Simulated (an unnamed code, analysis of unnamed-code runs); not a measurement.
## V_P in AlP (F-43m): charge-transition levels and formation energies

Aim: at which Fermi levels does V_P in AlP (F-43m) change its charge? The model is a cell of 216 host atoms with 1 P taken out.

Method: place-levels on LDA runs: charge-transition levels and formation energies with image-charge correction and potential alignment at the atomic sites, in the unnamed code.

### Step 1. Starting point

The cell holds 215 atoms: 108 Al and 107 P. Its edges and angles: a = 16.301 Å, b = 16.301 Å, c = 16.301 Å, α = 90.0°, β = 90.0°, γ = 90.0°. It derives from AlP (space group F-43m). Nearest the centre at fractional (0.417, 0.417, 0.583): Al115 at 2.35 Å, Al106 at 2.35 Å, Al112 at 2.35 Å, Al107 at 2.35 Å, P118 at 3.84 Å, P117 at 3.84 Å, P111 at 3.84 Å, P110 at 3.84 Å.

The host's dielectric constants go in as inputs: 8.28 for the electrons alone, 10.40 with the ions, computed on the host (DFPT, PBEsol, on the LDA cell), and a cell off the functional's own equilibrium shifts the ionic part.

The cell's shortest repeat is 16.3 Å.

### Step 2. What was run first

A transition level is the Fermi level at which two charge states cost the same, so each charge needs its own total energy, at its own relaxed structure.

Each atom starts 0.05 Å or so off its site in a random direction: a symmetric start keeps its symmetry, and would miss off-centre moves and Jahn–Teller distortions. Forces are taken at the zone centre alone. The cell holds 1 electron fewer than the neutral one, with a uniform background that keeps it neutral on the whole.

The sampling was tested on the host first: at the k-points planned (1x1x1 Gamma-centred) its energy lies 0.005 eV an atom from the dense-mesh value, under the bound of 0.02 eV set for this test; that bounds the host's error, not the defect's.

One state's input; the others differ in charge, spin, start and seed, and in occupations where the table says so.

qp1.relax_smeared/input.yaml

```yaml
crystal:
  lattice:
    - [5.43374917, 0.0, 0.0]
    - [0.0, 0.0, -5.43374917]
    - [0.0, 5.43374917, 0.0]
  atoms:
    - { symbol: Al, position: [0.0, 0.0, 0.0] }
    - { symbol: Al, position: [0.0, 0.5, 0.5] }
    - { symbol: Al, position: [0.5, 0.0, 0.5] }
    - { symbol: Al, position: [0.5, 0.5, 0.0] }
    - { symbol: P, position: [0.25, 0.25, 0.75] }
    - { symbol: P, position: [0.25, 0.75, 0.25] }
    - { symbol: P, position: [0.75, 0.25, 0.25] }
    - { symbol: P, position: [0.75, 0.75, 0.75] }
  supercell: [3, 3, 3]
  defects: [{ vacancy: 108 }]
total_charge: 1
basis:
  ecutwfc: 420
  xc_grid: 2
hamiltonian:
  xc: lda
kpoints:
  mp_grid: { grid: [1, 1, 1] }
scf:
  occupations: { method: fermi_dirac, width: 0.01 }
  max_iter: 100
output:
  forces: true
  charged_corrections: { epsilon: 8.28, static_epsilon: 10.4 }
relax:
  f_tol: 0.01
  max_steps: 80
  random_displacement: { amplitude: 0.05, seed: 7 }
checkpoint:
  write: "../qp1.relax_smeared.run"
  compress: false
  write_wavefunctions: true
  write_every: 100000
```

The run is started by

```console
> dft run input.yaml --threads 4 --pin off --max-ram 18841MiB --backend cpu --events-out ev --progress --plain --runs-dir out
```

The run of this state that the levels use, under LDA:

qp1.point/input.yaml

```yaml
crystal:
  checkpoint: "../qp1.relax_smeared.run"
  host: checkpoint
total_charge: 1
basis:
  ecutwfc: 420
  xc_grid: 2
hamiltonian:
  xc: lda
kpoints:
  mp_grid: { grid: [1, 1, 1] }
scf:
  occupations: { method: fermi_dirac, width: 0.01 }
  max_iter: 100
output:
  forces: true
  eigenvalues: true
  charged_corrections:
    epsilon: 8.28
    static_epsilon: 10.4
    defect_position: [0.416667, 0.416667, 0.583333]
  eigenstates: { localisation: true }
  populations: true
  band_densities: [{ bands: [v1, v1] }, { bands: [c1, c1] }]
  write_density: true
  write_potential: true
  volumetric_format: npy
checkpoint:
  write: "../qp1.point.run"
  compress: false
  write_wavefunctions: false
  write_every: 100000
```

Relaxations under LDA at the zone centre alone; times on 4 threads of Arm Neoverse V2, shared host:

| charge | moment (μB) | occupations | outcome | steps | largest displacement against the far atoms (Å) | time |
| --- | --- | --- | --- | --- | --- | --- |
| +1 | 0 | fermi-dirac | converged | 5 | 0.08 | 6.7 min |
| 0 | 1 | fermi-dirac | converged | 6 | 0.09 | 16 min |

Single points under LDA at the zone centre alone; times on 4 threads of Arm Neoverse V2, shared host:

| charge | moment (μB) | occupations | outcome | time |
| --- | --- | --- | --- | --- |
| +1 | 0 | fermi-dirac | converged | 2.4 min |
| 0 | 1 | fermi-dirac | converged | 5.2 min |

Distances (Å) from the ideal centre to the nearest atoms after relaxation with LDA:

| charge | moment (μB) | 1. | 2. | 3. | 4. | 5. | 6. |
| --- | --- | --- | --- | --- | --- | --- | --- |
| 0 | 1 | Al 2.27 | Al 2.27 | Al 2.27 | Al 2.28 | P 3.79 | P 3.79 |
| +1 | 0 | Al 2.27 | Al 2.28 | Al 2.28 | Al 2.28 | P 3.79 | P 3.79 |

### Step 3. Placing the levels, LDA

A charged cell interacts with its images and the background, and its potential has another zero than the host's. place-levels removes the first by a point-charge model, screened by the static dielectric constant since the ions have relaxed around the charge, and the second by comparing potentials at atoms far from the defect.

The host is a run of the defect-free crystal in the same cutoffs, grids and k-points, so that basis and sampling errors cancel in part in the differences. The host is run in a cell of 8 atoms on a matching mesh. Its band edges are searched through the zone by a band path, so the gap is smaller than, or equal to, that on the mesh. Chemical potentials are energies per atom of P (black phosphorus), run with the same functional and cutoff.

levels.point.yaml

```yaml
host:
  run: host.point.run
states: [qp1.point.run, q0_M1.point.run]
geometry_from:
  qp1.point.run: qp1.relax_smeared.run
  q0_M1.point.run: q0_M1.relax_smeared.run
chemical_potentials:
  P:
    energy: -725.958304
    dataset: <sha256 of the dataset>
epsilon: 8.28
static_epsilon: 10.4
vertical:
  - { from: qp1.point.run, to: qp1.point_neutral.run }
```

The run is started by

```console
> dft place-levels levels.point.yaml -- --threads 4 --pin off --max-ram 18841MiB
```

Numbers of over 12 decimals in the logs are rounded to 6 here.

Log:

```text
[... repeated set-up lines and file paths are left out, and long positions are rounded to six places ...]
(+1/0) 1.305 eV above the valence edge, 0.109 eV under the conduction edge
formation energy of charge +1: +2.811 eV with the Fermi level at the valence edge
formation energy of charge 0: +4.116 eV with the Fermi level at the valence edge
vertical +1 to 0: no energy, since no alignment is typed
  the change from vertical[0].from (qp1.point.run) to vertical[0].to (qp1.point_neutral.run): by its potential at epsilon 8.28 it is spread over the cell along a vector, with an rms radius of about 13.6 Å (7.9 7.9 7.9 Å across the planes of the cell's [...]
  edges by lda, gap 1.414 eV; the host is sampled to repeats of 16.30 Å
  the defect's cells are sampled to repeats of 16.30 Å, like sampling
  charge +1: -133199.6455 eV with its correction of +0.061 eV, at epsilon 10.4, aligned at sites: -0.0594 eV, mean over 93 atomic sites at or beyond 8.15 Å from the defect at [0.4167, 0.4167, 0.5833], with +0.000000 for the charge's moments and without [...]
  charge 0: +0.000 eV for its dipole among its images, +0.000 omitted
  states[1] (q0_M1.point.run): levels filled in part (TS 0.014 eV): its energy is of no whole electron's
  of states[0] (qp1.point.run): it parts from the run at its places by a charge that spreads by about 7.9 Å along one vector (2.8 Å or more is wide), by its potential at epsilon 8.28, taken for that of held ions (one typed too small widens it), where the cell [...]
  of states[1] (q0_M1.point.run): its only k-point is the zone centre, where a defect's energies can be off by tenths of an eV or more: see "From the zone centre to a mesh" in the quickstart
  of vertical[0].from (qp1.point.run): its only k-point is the zone centre, where a defect's energies can be off by tenths of an eV or more: see "From the zone centre to a mesh" in the quickstart; [...]
  vertical[0].to (qp1.point_neutral.run): levels filled in part (TS 0.015 eV): its energy is of no whole electron's
  of vertical[0].to (qp1.point_neutral.run): its only k-point is the zone centre, where a defect's energies can be off by tenths of an eV or more: see "From the zone centre to a mesh" in the quickstart
```

Run time: 0.38 s. Hardware: 4 threads of Arm Neoverse V2, shared host.

Levels between the charges placed, in eV above the valence top:

|  | gap (eV) | (+1/0) |
| --- | --- | --- |
| LDA | 1.41 | 1.31 |

Corrections by state:

| charge | moment (μB) | image terms and alignment (eV) | band filling (eV) | ε used | over the lowest of its charge, as the program ranks them, band filling apart (eV) |
| --- | --- | --- | --- | --- | --- |
| +1 | 0.0 | 0.061 | - | 10.40 | 0.000 |
| 0 | 1.0 | 0.000 | - | - | 0.000 |

The charged structures listed were also run neutral, and place-levels reads from each pair, by the potential or the spins, how wide the charge is by which they differ; that can be the carrier of either run.

| charge | rms radius (Å) | spread where it is widest against the cell (Å) | wide from (Å) | reading |
| --- | --- | --- | --- | --- |
| +1 | 13.6 | 7.87 | 2.82 | wide |

The neutral runs of these pairs need not share the spin of the lowest neutral state, and very wide values only mean spread over the cell.

From the program's caveats on the states, each cut to its opening words:

- charge +1: it parts from the run at its places by a charge that spreads by about 7.9 Å along one vector (2.8 Å or more is wide), by its potential at epsilon 8.28, taken [...]
- charge +1, 0 (1 μB): its only k-point is the zone centre, where a defect's energies can be off by tenths of an eV or more

The host's formation energy from the elements is -0.595 eV per atom; it sets how far the chemical potentials can move.

Limit set by the element alone; other compounds of these elements are not counted. Chemical potentials from the elements' reference states: Al 0.00 eV, P -1.19 eV. Formation energy by charge state (Al-rich; gap 1.41 eV):

| charge | at valence top (eV) | at conduction bottom (eV) | correction included (eV) |
| --- | --- | --- | --- |
| +1 | 1.62 | 3.04 | 0.06 |
| 0 | 2.93 | 2.93 | 0.00 |

| Fermi level (eV) | lowest formation energy (eV) |
| --- | --- |
| 0.00 | 1.62 |
| 0.13 | 1.75 |
| 0.26 | 1.88 |
| 0.39 | 2.01 |
| 0.51 | 2.14 |
| 0.64 | 2.26 |
| 0.77 | 2.39 |
| 0.90 | 2.52 |
| 1.03 | 2.65 |
| 1.16 | 2.78 |
| 1.29 | 2.91 |
| 1.41 | 2.93 |

Limit set by the element alone; other compounds of these elements are not counted. Chemical potentials from the elements' reference states: P 0.00 eV, Al -1.19 eV. Formation energies (P-rich), with the Fermi level at the valence top and at the conduction bottom (gap 1.41 eV):

| charge | at valence top (eV) | at conduction bottom (eV) | correction included (eV) |
| --- | --- | --- | --- |
| +1 | 2.81 | 4.23 | 0.06 |
| 0 | 4.12 | 4.12 | 0.00 |

(Fermi level (eV), lowest formation energy (eV)): (0.00, 2.81), (0.13, 2.94), (0.26, 3.07), (0.39, 3.20), (0.51, 3.33), (0.64, 3.45), (0.77, 3.58), (0.90, 3.71), (1.03, 3.84), (1.16, 3.97), (1.29, 4.10), (1.41, 4.12)

### Step 4. Outcome

```json
{
  "gap of the host": "1.41 eV (LDA)",
  "level (plus 1/0)": "1.31 eV above the valence top",
  "lowest of the charges placed, just above the valence top (0.02 eV)": "+1",
  "lowest of the charges placed, just below the conduction bottom (0.02 eV)": "0",
  "lowest formation energy at mid-gap of the charges run, Al-rich": "2.33 eV",
  "lowest formation energy at mid-gap of the charges run, P-rich": "3.52 eV"
}
```

In words: Of the charges placed (0 and +1), the lowest changes at 1.31 eV (+1/0) above the valence top, in a gap of 1.41 eV. (+1/0) lies 0.11 eV from a band edge, less than the doubt on such levels. Charges above +1 and below 0 were not placed, so these runs say nothing of levels that involve them. States placed: +1 at 0 μB; 0 at 1 μB. Other spin states or structures, where not listed, weren't placed. Limits: LDA makes the gap too small and tends to spread out bound carriers.

[Logs are printed without paths, hosts, clocks, repeated set-up lines and the standing remarks that a program may print on its own settings, such as how far it seeks lower states.]

[Hosts, paths, dates, database ids (printed as entryN), source tags and the programs' standing remarks are cut or masked in the printed files.]

[Where a table of states has a column of steps, it counts the stored structures, which are thinned; the runs took as many ionic steps or more.]

[A defect's name tells the site on which it was built; relaxed atoms can leave that site.]

[For some hosts the program warned that the k-mesh of the response run may be too coarse for force constants and the static dielectric constant; such warnings are not shown here.]
